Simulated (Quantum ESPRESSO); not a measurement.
# AlP: the gap against the share of exact exchange

Aim: the gap of AlP for a series of mixing parameters, and the slope.

Calculated with Quantum ESPRESSO 7.5; DFT PBE, scalar-relativistic, plane waves, PseudoDojo norm-conserving pseudopotentials, table sr-pbe-0.4.1-standard, in the first sound run; inputs show where later runs differ.

Report form: the programs' logs are mostly left out.

The database entry behind the starting cell differs from later determinations by our own check (0.1 to 0.3 % short, probably kX units), so it need not match the best structure at ambient conditions.

## 1. Starting point

The structure is cubic, space group F-43m (No. 216). The conventional cell has a = 5.451 Å, b = 5.451 Å, c = 5.451 Å, α = 90.00°, β = 90.00°, γ = 90.00°. Al has 4 P at 2.36 Å nearest. Nearest to P lie 4 Al at 2.36 Å. Farther neighbours are not listed.

As a file:

```cif
data_structure
_symmetry_space_group_name_H-M 'F-43m'
_symmetry_Int_Tables_number 216
_cell_length_a 5.4510
_cell_length_b 5.4510
_cell_length_c 5.4510
_cell_angle_alpha 90.000
_cell_angle_beta 90.000
_cell_angle_gamma 90.000
_cell_volume 161.97
loop_
_atom_site_label
_atom_site_type_symbol
_atom_site_symmetry_multiplicity
_atom_site_Wyckoff_symbol
_atom_site_fract_x
_atom_site_fract_y
_atom_site_fract_z
_atom_site_occupancy
Al1 Al 4 a 0.00000 0.00000 0.00000 1
P1 P 4 c 0.25000 0.25000 0.25000 1
```

## 2. Ground state

The semilocal ground state, on a finer mesh, as the point of departure.

Input file scf.in:

```
&CONTROL
  calculation = 'scf'
  prefix      = 'x'
  outdir      = './tmp'
  pseudo_dir  = './pseudo'
  tprnfor     = .true.
  tstress     = .true.
/
&SYSTEM
  ibrav       = 0
  nat         = 2
  ntyp        = 2
  ecutwfc     = 44.0
  occupations = 'fixed'
  nbnd        = 6
/
&ELECTRONS
  conv_thr         = 1.0d-12
  mixing_beta      = 0.7
  electron_maxstep = 100
/
ATOMIC_SPECIES
 Al     26.9815  Al.upf
 P      30.9738  P.upf
CELL_PARAMETERS angstrom
     0.000000000    2.725500000    2.725500000
     2.725500000    0.000000000    2.725500000
     2.725500000    2.725500000    0.000000000
ATOMIC_POSITIONS crystal
 Al     0.000000000   0.000000000   0.000000000
 P      0.750000000   0.750000000   0.750000000
K_POINTS automatic
 8 8 8 0 0 0
```

The run is started by

```bash
$ OMP_NUM_THREADS=1 mpirun -n 8 pw.x -nk 8 -in scf.in > scf.out
```

Run time: 1.9 s. Hardware: 8 MPI ranks of AMD EPYC 9B14 (Zen 4), shared host; peak memory 0.08 GiB.

This step gave:

```yaml
free_energy: -252.7503 eV
energy_per_atom: -126.3752 eV
volume_per_atom: 20.25 Å³
pressure: 2.668 GPa
gap_on_the_ground_state_mesh: 1.566 eV
```

At this level the gap is 1.57 eV on the k-mesh of the self-consistent run, which can miss the band edges.

## 3. Hybrid run, α = 0.01

A share α of the semilocal exchange (in the screened form, of its short-range part) is replaced by exact exchange; cell, mesh and files are the same in all hybrid runs, which are listed by α.

This step: DFT HSE-type hybrid, scalar-relativistic, plane waves, PseudoDojo norm-conserving pseudopotentials, table sr-pbe-0.4.1-standard (Quantum ESPRESSO 7.5).

Edit scf.in of step 2 so:

```diff
@@ -5,15 +5,21 @@
   pseudo_dir  = './pseudo'
-  tprnfor     = .true.
-  tstress     = .true.
+  tprnfor     = .false.
+  tstress     = .false.
 /
 &SYSTEM
-  ibrav       = 0
-  nat         = 2
-  ntyp        = 2
-  ecutwfc     = 44.0
-  occupations = 'fixed'
-  nbnd        = 6
+  ibrav        = 0
+  nat          = 2
+  ntyp         = 2
+  ecutwfc      = 44.0
+  input_dft    = 'hse'
+  occupations  = 'fixed'
+  nbnd         = 6
+  nqx1         = 3
+  nqx2         = 3
+  nqx3         = 3
+  ecutfock     = 66
+  exx_fraction = 0.01
 /
 &ELECTRONS
-  conv_thr         = 1.0d-12
+  conv_thr         = 1.0d-08
   mixing_beta      = 0.7
@@ -32,2 +38,2 @@
 K_POINTS automatic
- 8 8 8 0 0 0
+ 6 6 6 0 0 0
```

The job ended after 3.9 s (8 MPI ranks; peak memory 0.2 GiB).

Numbers from this step:

```yaml
free_energy: -252.6090 eV
energy_per_atom: -126.3045 eV
gap_on_the_mesh_of_this_run: 1.591 eV
```

At α = 0.01 the gap is 1.591 eV.

## 4. Hybrid run, α = 0.05

Against step 3, at the same geometry, the exact exchange changes.

Edit scf.in of step 3 so:

```diff
@@ -20,3 +20,3 @@
   ecutfock     = 66
-  exx_fraction = 0.01
+  exx_fraction = 0.05
 /
```

It took 3.9 s on 8 MPI ranks; peak memory 0.19 GiB; 29 s of CPU time.

At α = 0.05 the gap is 1.702 eV, +111 meV from α = 0.01.

## 5. Hybrid run, α = 0.1

Against step 4, at the same geometry, the exact exchange changes.

Edit scf.in of step 4 so:

```diff
@@ -20,3 +20,3 @@
   ecutfock     = 66
-  exx_fraction = 0.05
+  exx_fraction = 0.1
 /
```

Wall time 4.6 s (8 MPI ranks); peak memory 0.19 GiB; 35 s of CPU time.

At α = 0.1 the gap is 1.843 eV, +141 meV from α = 0.05.

## 6. Hybrid run, α = 0.15

The geometry of step 5 again, with the exact exchange changed.

Edit scf.in of step 5 so:

```diff
@@ -20,3 +20,3 @@
   ecutfock     = 66
-  exx_fraction = 0.1
+  exx_fraction = 0.15
 /
```

Wall time 5.3 s (8 MPI ranks); peak memory 0.2 GiB.

At α = 0.15 the gap is 1.986 eV, +143 meV from α = 0.1.

## 7. Hybrid run, α = 0.2

The geometry of step 6 again, with the exact exchange changed.

Edit scf.in of step 6 so:

```diff
@@ -20,3 +20,3 @@
   ecutfock     = 66
-  exx_fraction = 0.15
+  exx_fraction = 0.2
 /
```

Elapsed: 5.3 s, on 8 MPI ranks; peak memory 0.19 GiB; 41 s of CPU time.

At α = 0.2 the gap is 2.132 eV, +146 meV from α = 0.15.

## 8. Hybrid run, α = 0.25

Against step 7, at the same geometry, the exact exchange changes.

Edit scf.in of step 7 so:

```diff
@@ -20,3 +20,3 @@
   ecutfock     = 66
-  exx_fraction = 0.2
+  exx_fraction = 0.25
 /
```

Run time: 6 s. Hardware: 8 MPI ranks; peak memory 0.2 GiB.

At α = 0.25 the gap is 2.279 eV, +148 meV from α = 0.2.

## 9. Hybrid run, α = 0.3

The geometry of step 8 again, with the exact exchange changed.

Edit scf.in of step 8 so:

```diff
@@ -20,3 +20,3 @@
   ecutfock     = 66
-  exx_fraction = 0.25
+  exx_fraction = 0.3
 /
```

Elapsed: 6.1 s, on 8 MPI ranks; peak memory 0.2 GiB.

At α = 0.3 the gap is 2.429 eV, +150 meV from α = 0.25.

## 10. Hybrid run, α = 0.35

The geometry of step 9 again, with the exact exchange changed.

Edit scf.in of step 9 so:

```diff
@@ -20,3 +20,3 @@
   ecutfock     = 66
-  exx_fraction = 0.3
+  exx_fraction = 0.35
 /
```

Run time: 6.7 s. Hardware: 8 MPI ranks; peak memory 0.19 GiB.

At α = 0.35 the gap is 2.581 eV, +152 meV from α = 0.3.

## 11. Hybrid run, α = 0.4

Against step 10, at the same geometry, the exact exchange changes.

Edit scf.in of step 10 so:

```diff
@@ -20,3 +20,3 @@
   ecutfock     = 66
-  exx_fraction = 0.35
+  exx_fraction = 0.4
 /
```

Run time: 6.7 s. Hardware: 8 MPI ranks; peak memory 0.19 GiB; 52 s of CPU time.

At α = 0.4 the gap is 2.736 eV, +154 meV from α = 0.35.

## 12. Hybrid run, α = 0.45

Against step 11, at the same geometry, the exact exchange changes.

Edit scf.in of step 11 so:

```diff
@@ -20,3 +20,3 @@
   ecutfock     = 66
-  exx_fraction = 0.4
+  exx_fraction = 0.45
 /
```

Wall time 7.3 s (8 MPI ranks); peak memory 0.2 GiB.

At α = 0.45 the gap is 2.892 eV, +156 meV from α = 0.4.

## 13. Summary of results

```
α = 0.01 : gap 1.591 eV
α = 0.05 : gap 1.702 eV
α = 0.1  : gap 1.843 eV
α = 0.15 : gap 1.986 eV
α = 0.2  : gap 2.132 eV
α = 0.25 : gap 2.279 eV
α = 0.3  : gap 2.429 eV
α = 0.35 : gap 2.581 eV
α = 0.4  : gap 2.736 eV
α = 0.45 : gap 2.892 eV
```

What this shows: The gap grows almost linearly with the share α of exact exchange: E_g = 1.55 eV + 2.96 eV · α, with a largest miss of 12 meV. The exchange is screened beyond 1/ω with ω = 0.106 per bohr, so only its short-range part is mixed in. The gap is read on the 6×6×6 mesh, with exchange summed on 3×3×3 points; an extremum off the mesh would lower it, and a coarse exchange sum shifts gap and slope. Total energies of these runs are not comparable with the semilocal one. The pseudopotentials and their core corrections were made with PBE.

[Launcher and loader lines and one remark on files are left out of these logs.]

[Logs are printed without paths, hosts, clocks, repeated set-up lines and the standing remarks that a program may print on its own settings, such as how far it seeks lower states.]

[Hosts, paths, dates, database ids (printed as entryN), source tags and the programs' standing remarks are cut or masked in the printed files.]
